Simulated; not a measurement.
# AlN (P6_3mc): Mn_Al, q = 0

One charge state (0) of a substitutional impurity in AlN (P6_3mc), run in a cell of 72 host atoms with 1 Al taken out and 1 Mn put in.

Program: an electronic-structure code. Level of theory: plane-wave PAW DFT, r2SCAN; relaxation and single points of a defect supercell. Results are calculated unless marked as measured.

In doubt: warnings of the run leave room for a lower electronic state, so energies may not be the lowest and differences between runs may mislead.

**1. The starting structure**

The cell holds 72 atoms: 35 Al, 36 N and 1 Mn. Cell: a = 9.320 Å, b = 9.320 Å, c = 9.956 Å, α = 90.0°, β = 90.0°, γ = 120.0°. It derives from AlN (space group P6_3mc). Nearest the centre at fractional (0.444, 0.556, 0.500): Mn34 at 0.00 Å, N11 at 1.89 Å, N43 at 1.89 Å, N35 at 1.89 Å, N40 at 1.90 Å, Al9 at 3.07 Å, Al13 at 3.07 Å, Al41 at 3.07 Å.

Structure file:

```xyz
72
Lattice="9.3196 0.0000 0.0000 -4.6598 8.0710 0.0000 0.0000 0.0000 9.9565" Properties=species:S:1:pos:R:3 pbc="T T T"
Al    1.5533    0.8968    2.4852
Al    0.0000    1.7936    4.9743
N     1.5533    0.8968    4.3848
N     0.0000    1.7936    1.8957
Al    1.5533    0.8968    7.4634
Al    0.0000    1.7936    9.9525
N     1.5533    0.8968    9.3631
N     0.0000    1.7936    6.8739
Al    0.0000    3.5871    2.4852
Al   -1.5533    4.4839    4.9743
N     0.0000    3.5871    4.3848
N    -1.5533    4.4839    1.8957
Al    0.0000    3.5871    7.4634
Al   -1.5533    4.4839    9.9525
N     0.0000    3.5871    9.3631
N    -1.5533    4.4839    6.8739
Al   -1.5533    6.2774    2.4852
Al   -3.1065    7.1742    4.9743
N    -1.5533    6.2774    4.3848
N    -3.1065    7.1742    1.8957
Al   -1.5533    6.2774    7.4634
Al   -3.1065    7.1742    9.9525
N    -1.5533    6.2774    9.3631
N    -3.1065    7.1742    6.8739
Al    4.6598    0.8968    2.4852
Al    3.1065    1.7936    4.9743
N     4.6598    0.8968    4.3848
N     3.1065    1.7936    1.8957
Al    4.6598    0.8968    7.4634
Al    3.1065    1.7936    9.9525
N     4.6598    0.8968    9.3631
N     3.1065    1.7936    6.8739
Al    3.1065    3.5871    2.4852
Mn    1.5533    4.4839    4.9743
N     3.1065    3.5871    4.3848
N     1.5533    4.4839    1.8957
Al    3.1065    3.5871    7.4634
Al    1.5533    4.4839    9.9525
N     3.1065    3.5871    9.3631
N     1.5533    4.4839    6.8739
Al    1.5533    6.2774    2.4852
Al    0.0000    7.1742    4.9743
N     1.5533    6.2774    4.3848
N     0.0000    7.1742    1.8957
Al    1.5533    6.2774    7.4634
Al    0.0000    7.1742    9.9525
N     1.5533    6.2774    9.3631
N     0.0000    7.1742    6.8739
Al    7.7663    0.8968    2.4852
Al    6.2130    1.7936    4.9743
N     7.7663    0.8968    4.3848
N     6.2130    1.7936    1.8957
Al    7.7663    0.8968    7.4634
Al    6.2130    1.7936    9.9525
N     7.7663    0.8968    9.3631
N     6.2130    1.7936    6.8739
Al    6.2130    3.5871    2.4852
Al    4.6598    4.4839    4.9743
N     6.2130    3.5871    4.3848
N     4.6598    4.4839    1.8957
Al    6.2130    3.5871    7.4634
Al    4.6598    4.4839    9.9525
N     6.2130    3.5871    9.3631
N     4.6598    4.4839    6.8739
Al    4.6598    6.2774    2.4852
Al    3.1065    7.1742    4.9743
N     4.6598    6.2774    4.3848
N     3.1065    7.1742    1.8957
Al    4.6598    6.2774    7.4634
Al    3.1065    7.1742    9.9525
N     4.6598    6.2774    9.3631
N     3.1065    7.1742    6.8739
```

Known beforehand: the electronic dielectric constant, (4.49, 4.49, 4.72), and the static one, (8.15, 8.15, 9.65), computed on the host (DFPT, PBEsol, on the r2SCAN cell), and a cell off the functional's own equilibrium shifts the ionic part.

The cell's shortest repeat is 9.3 Å.

Spin is on, and the cell's moment is fixed at 2 μB.

**2. Relaxation, r2SCAN**

Random displacements of about 0.05 Å break the site symmetry at the start, so that the relaxation can reach a distorted minimum if there is one. Forces are taken at one point at (¼, ¼, ¼). The moment is locked at 2 μB to get this spin state; other moments, where tried, are runs of their own.

q0_M2.relax/input.yaml

```yaml
crystal:
  lattice:
    - [9.31956554, 9.0e-08, 0.0]
    - [-4.65978284, 8.07098046, 0.0]
    - [0.0, 0.0, 9.95647772]
  atoms:
    - { symbol: Al, position: [0.22222222, 0.11111111, 0.24960167] }
    - { symbol: Al, position: [0.11111111, 0.22222222, 0.49960167] }
    - { symbol: "N", position: [0.22222222, 0.11111111, 0.44039833] }
    - { symbol: "N", position: [0.11111111, 0.22222222, 0.19039833] }
    - { symbol: Al, position: [0.22222222, 0.11111111, 0.74960167] }
    - { symbol: Al, position: [0.11111111, 0.22222222, 0.99960167] }
    - { symbol: "N", position: [0.22222222, 0.11111111, 0.94039833] }
    - { symbol: "N", position: [0.11111111, 0.22222222, 0.69039833] }
    - { symbol: Al, position: [0.22222222, 0.44444444, 0.24960167] }
    - { symbol: Al, position: [0.11111111, 0.55555556, 0.49960167] }
    - { symbol: "N", position: [0.22222222, 0.44444444, 0.44039833] }
    - { symbol: "N", position: [0.11111111, 0.55555556, 0.19039833] }
    - { symbol: Al, position: [0.22222222, 0.44444444, 0.74960167] }
    - { symbol: Al, position: [0.11111111, 0.55555556, 0.99960167] }
    - { symbol: "N", position: [0.22222222, 0.44444444, 0.94039833] }
    - { symbol: "N", position: [0.11111111, 0.55555556, 0.69039833] }
    - { symbol: Al, position: [0.22222222, 0.77777778, 0.24960167] }
    - { symbol: Al, position: [0.11111111, 0.88888889, 0.49960167] }
    - { symbol: "N", position: [0.22222222, 0.77777778, 0.44039833] }
    - { symbol: "N", position: [0.11111111, 0.88888889, 0.19039833] }
    - { symbol: Al, position: [0.22222222, 0.77777778, 0.74960167] }
    - { symbol: Al, position: [0.11111111, 0.88888889, 0.99960167] }
    - { symbol: "N", position: [0.22222222, 0.77777778, 0.94039833] }
    - { symbol: "N", position: [0.11111111, 0.88888889, 0.69039833] }
    - { symbol: Al, position: [0.55555556, 0.11111111, 0.24960167] }
    - { symbol: Al, position: [0.44444444, 0.22222222, 0.49960167] }
    - { symbol: "N", position: [0.55555556, 0.11111111, 0.44039833] }
    - { symbol: "N", position: [0.44444444, 0.22222222, 0.19039833] }
    - { symbol: Al, position: [0.55555556, 0.11111111, 0.74960167] }
    - { symbol: Al, position: [0.44444444, 0.22222222, 0.99960167] }
    - { symbol: "N", position: [0.55555556, 0.11111111, 0.94039833] }
    - { symbol: "N", position: [0.44444444, 0.22222222, 0.69039833] }
    - { symbol: Al, position: [0.55555556, 0.44444444, 0.24960167] }
    - { symbol: Mn, position: [0.44444444, 0.55555556, 0.49960167], spin: 2.0 }
    - { symbol: "N", position: [0.55555556, 0.44444444, 0.44039833] }
    - { symbol: "N", position: [0.44444444, 0.55555556, 0.19039833] }
    - { symbol: Al, position: [0.55555556, 0.44444444, 0.74960167] }
    - { symbol: Al, position: [0.44444444, 0.55555556, 0.99960167] }
    - { symbol: "N", position: [0.55555556, 0.44444444, 0.94039833] }
    - { symbol: "N", position: [0.44444444, 0.55555556, 0.69039833] }
    - { symbol: Al, position: [0.55555556, 0.77777778, 0.24960167] }
    - { symbol: Al, position: [0.44444444, 0.88888889, 0.49960167] }
    - { symbol: "N", position: [0.55555556, 0.77777778, 0.44039833] }
    - { symbol: "N", position: [0.44444444, 0.88888889, 0.19039833] }
    - { symbol: Al, position: [0.55555556, 0.77777778, 0.74960167] }
    - { symbol: Al, position: [0.44444444, 0.88888889, 0.99960167] }
    - { symbol: "N", position: [0.55555556, 0.77777778, 0.94039833] }
    - { symbol: "N", position: [0.44444444, 0.88888889, 0.69039833] }
    - { symbol: Al, position: [0.88888889, 0.11111111, 0.24960167] }
    - { symbol: Al, position: [0.77777778, 0.22222222, 0.49960167] }
    - { symbol: "N", position: [0.88888889, 0.11111111, 0.44039833] }
    - { symbol: "N", position: [0.77777778, 0.22222222, 0.19039833] }
    - { symbol: Al, position: [0.88888889, 0.11111111, 0.74960167] }
    - { symbol: Al, position: [0.77777778, 0.22222222, 0.99960167] }
    - { symbol: "N", position: [0.88888889, 0.11111111, 0.94039833] }
    - { symbol: "N", position: [0.77777778, 0.22222222, 0.69039833] }
    - { symbol: Al, position: [0.88888889, 0.44444444, 0.24960167] }
    - { symbol: Al, position: [0.77777778, 0.55555556, 0.49960167] }
    - { symbol: "N", position: [0.88888889, 0.44444444, 0.44039833] }
    - { symbol: "N", position: [0.77777778, 0.55555556, 0.19039833] }
    - { symbol: Al, position: [0.88888889, 0.44444444, 0.74960167] }
    - { symbol: Al, position: [0.77777778, 0.55555556, 0.99960167] }
    - { symbol: "N", position: [0.88888889, 0.44444444, 0.94039833] }
    - { symbol: "N", position: [0.77777778, 0.55555556, 0.69039833] }
    - { symbol: Al, position: [0.88888889, 0.77777778, 0.24960167] }
    - { symbol: Al, position: [0.77777778, 0.88888889, 0.49960167] }
    - { symbol: "N", position: [0.88888889, 0.77777778, 0.44039833] }
    - { symbol: "N", position: [0.77777778, 0.88888889, 0.19039833] }
    - { symbol: Al, position: [0.88888889, 0.77777778, 0.74960167] }
    - { symbol: Al, position: [0.77777778, 0.88888889, 0.99960167] }
    - { symbol: "N", position: [0.88888889, 0.77777778, 0.94039833] }
    - { symbol: "N", position: [0.77777778, 0.88888889, 0.69039833] }
  host:
    repeats: [3, 3, 2]
    atoms:
      - { symbol: Al, position: [0.66666667, 0.33333333, 0.49920333] }
      - { symbol: Al, position: [0.33333333, 0.66666667, 0.99920333] }
      - { symbol: "N", position: [0.66666667, 0.33333333, 0.88079667] }
      - { symbol: "N", position: [0.33333333, 0.66666667, 0.38079667] }
basis:
  ecutwfc: 500
  xc_grid: 2
hamiltonian:
  xc: r2scan
  pseudopotentials: { kind: paw, paw: { folder: soft_1 } }
kpoints:
  mp_grid: { grid: [1, 1, 1], shift: [0.25, 0.25, 0.25] }
magnetization:
  spin_polarized: true
  initial_magnetization: 2
  spin_locking: { lock_magnetization: hard }
scf:
  occupations: { method: fixed }
  max_iter: 100
output:
  forces: true
  charged_corrections:
    epsilon: [4.49, 4.49, 4.72]
    static_epsilon: [8.15, 8.15, 9.65]
    defect_position: [0.444444, 0.555556, 0.499602]
relax:
  f_tol: 0.02
  max_steps: 80
  random_displacement: { amplitude: 0.05, seed: 4633 }
checkpoint:
  write: "../q0_M2.relax.run"
  compress: false
  write_wavefunctions: true
  write_every: 100000
```

Launch:

```bash
$ dft run input.yaml --threads 8 --pin off --max-ram 15073MiB --backend cpu --events-out ev --progress --plain --runs-dir out
```

Numbers of over 12 decimals in the logs are rounded to 6 here.

The log of the run:

```text
[... repeated set-up lines and file paths are left out, and long positions are rounded to six places ...]
Warning: This run holds its total moment fixed (magnetization.spin_locking.lock_magnetization: hard) and mixes its density by anderson or broyden (scf.mixing.algorithm, typed or taken by auto). [...]
Engine: dft, x86_64-unknown-linux-gnu
Pseudopotentials: kind: paw
Pseudopotential: Al, paw, valence charge 3, recommended cutoff 500 eV (meta_gga), soft_1/Al.paw
Pseudopotential: N, paw, valence charge 5, recommended cutoff 500 eV (meta_gga), soft_1/N.paw
Pseudopotential: Mn, paw, valence charge 15, recommended cutoff 500 eV (meta_gga), soft_1/Mn.paw
Functional definition: r2SCAN
  parameter k0 = 0.174
  parameter k1 = 0.065
  parameter a1 = 4.9479
  exchange = r2scan_x(k0 = k0, k1 = k1, a1 = a1)
  correlation = r2scan_c
Crystal: 72 atoms, lattice volume = 748.907 Å³
Basis set: ecut = 500 eV, 18913 PW (Γ), exchange–correlation on 144×144×150 points (8 copies of the dense FFT grid, shifted against one another)
Bands: 223, of which v1, the nominal top of the filled ones, is band 150 counted from 1 (149 counted from 0)
Symmetry: 1 space group operations
k-points: 1
Non-local potential: Al, projectors of the file, l = 0: 2, l = 1: 2, l = 2: 1
Non-local potential: N, projectors of the file, l = 0: 2, l = 1: 2, l = 2: 1
Non-local potential: Mn, projectors of the file, l = 0: 3, l = 1: 2, l = 2: 3, l = 3: 1
PAW form: soft (Blöchl's): semilocal exchange-correlation on the pseudo side does not see the compensation charge
PAW frozen core: Al, regenerated for the run's functional (the file was generated under x = pbe(κ = 0.804, μ = 0.219515), c = pbe(β = 0.066725))
PAW frozen core: N, regenerated for the run's functional (the file was generated under x = pbe(κ = 0.804, μ = 0.219515), c = pbe(β = 0.066725))
PAW frozen core: Mn, regenerated for the run's functional (the file was generated under x = pbe(κ = 0.804, μ = 0.219515), c = pbe(β = 0.066725))
PAW one-centre angular grid: Al, 302 points (default); XC on 160 Gauss nodes
PAW one-centre angular grid: N, 302 points (default); XC on 160 Gauss nodes
PAW one-centre angular grid: Mn, 590 points (default); XC on 160 Gauss nodes
Initial density: superposition of atomic densities (chi_scale 0.1, normalization cell, long waves kept (reshape's long-wave potential 0.37 eV rms))
Starting moments: Σ|m| = 2 μB on 1 of 72 sites
Initial wavefunctions: pseudopotential atomic-orbital guess
Functional: x = r2scan, c = r2scan; τ floored in thin density (d = 2e-4 eV/Å³)
SCF iter   1: F=—  HF=-36827.282592 eV  |F-HF|=—  |Δ(HF+E_count)|=         —  Δρ=9.19e-2 (↑8.16e-2 ↓9.19e-2)  dr2=3.06e2  dr2_τ=4.60e0  dr2_m=6.54e-1  M=2.000 μB ∫|m|=2.526 μB  β_m=1.20  ethr=3.10e-3  ⟨swp⟩=4.5  Hψ=1463  notcnv=0  defer=140
preconditioner: auto → Resta (q_TF=auto, 2.342 Å⁻¹)  ε∞=3.5  [insulator: Δε(μ)=0.050 eV  Ē_g=14.783 eV  n_scr=162 (ndim 8)  ℏωp=23.2 eV  f_vac=0.000  ε∞_Penn≈3.5]
spin=Collinear: Resta preconditioning applied to the charge; magnetization (m = ρ↑ − ρ↓) channel mixes plain (no charge-response kernel on spin).
SCF iter   2: F=—  HF=-36794.441673 eV  |F-HF|=—  |Δ(HF+E_count)|=    3.28e1  Δρ=6.62e-2 (↑6.30e-2 ↓6.62e-2)  dr2=1.44e2  dr2_τ=9.50e-1  dr2_m=3.30e-1  M=2.000 μB ∫|m|=2.781 μB  β_m=1.20  ethr=3.10e-3  ⟨swp⟩=5.0  Hψ=1333  notcnv=0  defer=139  κ⁻¹=1.0e0(r=1)
SCF iter   3: F=—  HF=-36783.795074 eV  |F-HF|=—  |Δ(HF+E_count)|=    1.06e1  Δρ=3.07e-2 (↑3.07e-2 ↓2.86e-2)  dr2=2.79e1  dr2_τ=2.01e-1  dr2_m=5.21e-1  M=2.000 μB ∫|m|=2.378 μB  β_m=1.20  ethr=3.10e-3  ⟨swp⟩=3.0  Hψ=780  notcnv=0  defer=137  κ⁻¹=3.5e-2(r=2)
SCF iter   4: F=—  HF=-36781.698007 eV  |F-HF|=—  |Δ(HF+E_count)|=    2.10e0  Δρ=1.97e-2 (↑1.63e-2 ↓1.97e-2)  dr2=5.77e0  dr2_τ=7.18e-2  dr2_m=3.37e-1  M=2.000 μB ∫|m|=2.492 μB  β_m=1.20  ethr=3.10e-3  ⟨swp⟩=2.0  Hψ=768  notcnv=0  defer=141  κ⁻¹=7.2e-3(r=3)
SCF iter   5: F=—  HF=-36783.061096 eV  |F-HF|=—  |Δ(HF+E_count)|=    1.36e0  Δρ=1.13e-2 (↑1.13e-2 ↓1.12e-2)  dr2=1.99e0  dr2_τ=2.74e-2  dr2_m=2.11e-2  M=2.000 μB ∫|m|=2.420 μB  β_m=1.20  ethr=1.92e-3  ⟨swp⟩=2.0  Hψ=767  notcnv=0  defer=141  κ⁻¹=1.2e-3(r=4)
SCF iter   6: F=—  HF=-36783.355051 eV  |F-HF|=—  |Δ(HF+E_count)|=   2.94e-1  Δρ=5.69e-3 (↑5.10e-3 ↓5.69e-3)  dr2=5.10e-1  dr2_τ=6.91e-3  dr2_m=1.05e-2  M=2.000 μB ∫|m|=2.494 μB  β_m=1.20  ethr=6.64e-4  ⟨swp⟩=2.0  Hψ=768  notcnv=0  defer=140  κ⁻¹=3.3e-4(r=5)
SCF iter   7: F=—  HF=-36783.484437 eV  |F-HF|=—  |Δ(HF+E_count)|=   1.29e-1  Δρ=2.91e-3 (↑2.40e-3 ↓2.91e-3)  dr2=1.17e-1  dr2_τ=1.31e-3  dr2_m=5.24e-3  M=2.000 μB ∫|m|=2.550 μB  β_m=1.20  ethr=1.70e-4  ⟨swp⟩=3.0  Hψ=618  notcnv=0  defer=142  κ⁻¹=5.4e-5(r=6)
SCF iter   8: F=—  HF=-36783.561852 eV  |F-HF|=—  |Δ(HF+E_count)|=   7.74e-2  Δρ=1.53e-3 (↑1.37e-3 ↓1.53e-3)  dr2=2.75e-2  dr2_τ=3.95e-4  dr2_m=9.76e-4  M=2.000 μB ∫|m|=2.538 μB  β_m=1.20  ethr=3.90e-5  ⟨swp⟩=3.0  Hψ=769  notcnv=0  defer=142  κ⁻¹=2.3e-5(r=7)
SCF iter   9: F=—  HF=-36783.586496 eV  |F-HF|=—  |Δ(HF+E_count)|=   2.46e-2  Δρ=8.96e-4 (↑8.30e-4 ↓8.96e-4)  dr2=7.89e-3  dr2_τ=1.06e-4  dr2_m=2.70e-4  M=2.000 μB ∫|m|=2.541 μB  β_m=1.20  ethr=9.18e-6  ⟨swp⟩=3.0  Hψ=617  notcnv=0  defer=142  κ⁻¹=3.6e-6(r=8)
[...]
relax step   6: F+E_penalty+E_count = -36785.53552770 eV  Δ(F+E_penalty+E_count) = -8.544e-5 eV  max|allowed force component| = 6.671e-2 eV/Å  Δτ_max = 0.0000 Å  (14 SCF iters, accepted)
relax step   7: F+E_penalty+E_count = -36785.53499985 eV  Δ(F+E_penalty+E_count) = +5.279e-4 eV  max|allowed force component| = 7.407e-2 eV/Å  Δτ_max = 0.0090 Å  (15 SCF iters, rejected (line search))
relax step   8: F+E_penalty+E_count = -36785.53654006 eV  Δ(F+E_penalty+E_count) = -1.012e-3 eV  max|allowed force component| = 4.470e-2 eV/Å  Δτ_max = 0.0045 Å  (15 SCF iters, accepted)
relax step   9: F+E_penalty+E_count = -36785.53678570 eV  Δ(F+E_penalty+E_count) = -2.456e-4 eV  max|allowed force component| = 5.659e-3 eV/Å  Δτ_max = 0.0054 Å  (9 SCF iters, dr2 threshold 8.97e-7 eV, accepted)
[...]
relax step  10: F+E_penalty+E_count = -36785.53679515 eV  Δ(F+E_penalty+E_count) = -9.447e-6 eV  max|allowed force component| = 6.018e-3 eV/Å  Δτ_max = 0.0000 Å  (9 SCF iters, accepted)
NSCF: frozen V_eff on 1 k-points
the band table was solved once a step of the walk had ended and its energy, with any forces and stress, was formed, with the checks that follow a solve (2455 applications of the Hamiltonian). They found nothing against the state; [...]
iter 1 solved again at ethr=3.96e-12 eV; its pass at ethr=3.10e-3 eV (dr2=1.19e-8 eV) is discarded
SCF iter   1: F=—  HF=-36785.536795 eV  |F-HF|=—  |Δ(HF+E_count)|=         —  Δρ=1.41e-6 (↑1.31e-6 ↓1.41e-6)  dr2=1.19e-8  dr2_τ=2.63e-10  dr2_m=4.76e-9  M=2.000 μB ∫|m|=2.605 μB  β_m=1.20  ethr=3.96e-12  ⟨swp⟩=1.5  Hψ=1243  notcnv=0
SCF iter   2: F=-36785.536795 eV  HF=-36785.536795 eV  |F-HF|=1.69e-7  |Δ(HF+E_count)|=   8.56e-8  Δρ=1.43e-6 (↑1.30e-6 ↓1.43e-6)  dr2=1.20e-8  dr2_τ=2.59e-10  dr2_m=4.63e-9  M=2.000 μB ∫|m|=2.605 μB  ethr=3.96e-12  ⟨swp⟩=3.0  Hψ=1054  notcnv=0
SCF 11 converged in 2 iterations: F = -36785.536795 eV  dr2 = 1.20e-8
NSCF: frozen V_eff on 1 k-points
the band table was solved once a step of the walk had ended and its energy, with any forces and stress, was formed, with the checks that follow a solve (1603 applications of the Hamiltonian). They found nothing against the state; [...]
SCF converged after 2 iterations
Stability not checked: this state was not tested for a lower state beside it, because the mixer in use, unlike msr1, does not test its closes by its own steps (another_mixer; see scf.mixing.algorithm and scf.lower_state_search)
Magnetization: 2.0000 μB (151.0000 up, 149.0000 down)
Absolute magnetization: 2.7698 μB (∫|ρ↑−ρ↓|, with the PAW one-centre terms)
Spin contamination: 0.8199 ħ² per cell (⟨S²⟩ above its minimum at these occupations)
Per-site moments (μB) at R_I (Å): [(2.2547857367157077e-5, 0.777898), (0.00103853, 0.766447), (0.000154125, 0.777831), [... 69 left out ...]
Free energy (F): -36785.536795 eV
Harris-Foulkes:  -36785.536795 eV  (|F-HF|=1.69e-7)
Internal energy: -36785.536795 eV  (E = F + TS)
E sigma→0 (E₀):  -36785.536795 eV
Fermi energy:    9.069427 (↑ 8.624477, ↓ 9.069427) eV
--- Per-component energies (eV) ---
  E_band       = 82.822578
  E_kinetic    = 5968.788418
  E_local      = -11169.933158  (includes V_loc(G=0)·N_el)
  E_nonlocal   = 2021.085864
  E_hartree    = 4317.940613
  E_xc         = -3534.210934
  E_vxc        = -4364.104034  (∫ρ·V_xc dr)
  E_paw        = -22640.957744  (= ΣΔE_a)
  E_vpaw       = -1244.827974  (= ΣTr[D̂ρ^β])
  E_aug_tail   = 0.000549  (compensation charges beyond the density's cutoff)
  E_vtau       = 235.931390  (kinetic-family band-sum trace: ∫τ·v_τ [+ j·A + Jᵃ·Aᵃ] dr)
  E_ewald      = -11744.799244
  E_core_change = -3.451159  (= ΣΔE_core)
  E_smearing   = -0.000000  (= −TS)
  E_closure    = 0.000000  (closes the sum)
  Σ components = -36785.536795   (vs F -36785.536795, Δ=0.00e0)
--- Forces (eV/Å), atoms counted from 1 ---
  atom   1  Al     0.00056533    -0.00060525    -0.00149415
  atom   2  Al     0.00053584    -0.00204676    -0.00063678
  [... 6 atoms left out ...]
  atom   9  Al    -0.00114836    -0.00165028     0.00038449
  [... 1 atom left out ...]
  atom  11  N     -0.00182389     0.00028020     0.00157625
  [... 1 atom left out ...]
  atom  13  Al    -0.00037569     0.00059593    -0.00049514
  [... 20 atoms left out ...]
  atom  34  Mn    -0.00407336     0.00277281    -0.00411354
  atom  35  N      0.00603305     0.00309443    -0.00059262
  [... 1 atom left out ...]
  atom  37  Al     0.00118963     0.00130500    -0.00082665
  [... 2 atoms left out ...]
  atom  40  N     -0.00172028    -0.00159082    -0.00090655
  atom  41  Al    -0.00057484     0.00125873    -0.00151040
  [... 1 atom left out ...]
  atom  43  N      0.00305228    -0.00172545    -0.00166345
  [... 1 atom left out ...]
  atom  45  Al     0.00137923    -0.00154841     0.00143615
  [... 27 atoms left out ...]
  max |Σ_I F_I| component: 1.18e-2 eV/Å
--- Band table (eV) ---
  k-point 0 ↑: bands = ["-74.5676", "-43.0264", "-41.7211", "-41.5903", [... 215 left out ...] "17.8704", "17.9083", "17.9594", "18.0039"]
  k-point 0 ↓: bands = ["-72.1340", "-39.8000", "-39.6682", "-39.6173", [... 215 left out ...] "17.8774", "17.9269", "17.9837", "18.0296"]
--- Relaxed structure (10 steps of the walk, 9 accepted, 0 SCFs on fresh bases) ---
  F+E_penalty+E_count = -36785.53679515 eV   max|allowed force component| = 6.018e-3 eV/Å
  atoms:
    - { symbol: Al, position: [0.221692, 0.110443, 0.249311] }
    - { symbol: Al, position: [0.109192, 0.219435, 0.499977] }
    [... 6 atoms left out ...]
    - { symbol: Al, position: [0.220015, 0.442850, 0.249458] }
    [... 1 atom left out ...]
    - { symbol: N, position: [0.211464, 0.437011, 0.439302] }
    [... 1 atom left out ...]
    - { symbol: Al, position: [0.220136, 0.443046, 0.748569] }
    [... 20 atoms left out ...]
    - { symbol: Mn, position: [0.443132, 0.554496, 0.497769] }
    - { symbol: N, position: [0.557522, 0.439769, 0.439116] }
    [... 1 atom left out ...]
    - { symbol: Al, position: [0.555718, 0.443463, 0.748677] }
    [... 2 atoms left out ...]
    - { symbol: N, position: [0.444306, 0.555627, 0.689624] }
    - { symbol: Al, position: [0.556382, 0.779337, 0.250240] }
    [... 1 atom left out ...]
    - { symbol: N, position: [0.562079, 0.788845, 0.439862] }
    [... 1 atom left out ...]
    - { symbol: Al, position: [0.556443, 0.779593, 0.748581] }
    [... 27 atoms left out ...]
```

Run time: 83 s. Hardware: 8 threads of AMD EPYC 9B45 (Zen 5), shared host; peak memory 2.9 GiB; 10 min of CPU time.

(Continued in part 2 of 2.)

[Logs are printed without paths, hosts, clocks, repeated set-up lines and the standing remarks that a program may print on its own settings, such as how far it seeks lower states.]

[Hosts, paths, dates, database ids (printed as entryN), source tags and the programs' standing remarks are cut or masked in the printed files.]

[A defect's name tells the site on which it was built; relaxed atoms can leave that site.]

[For some hosts the program warned that the k-mesh of the response run may be too coarse for force constants and the static dielectric constant; such warnings are not shown here.]
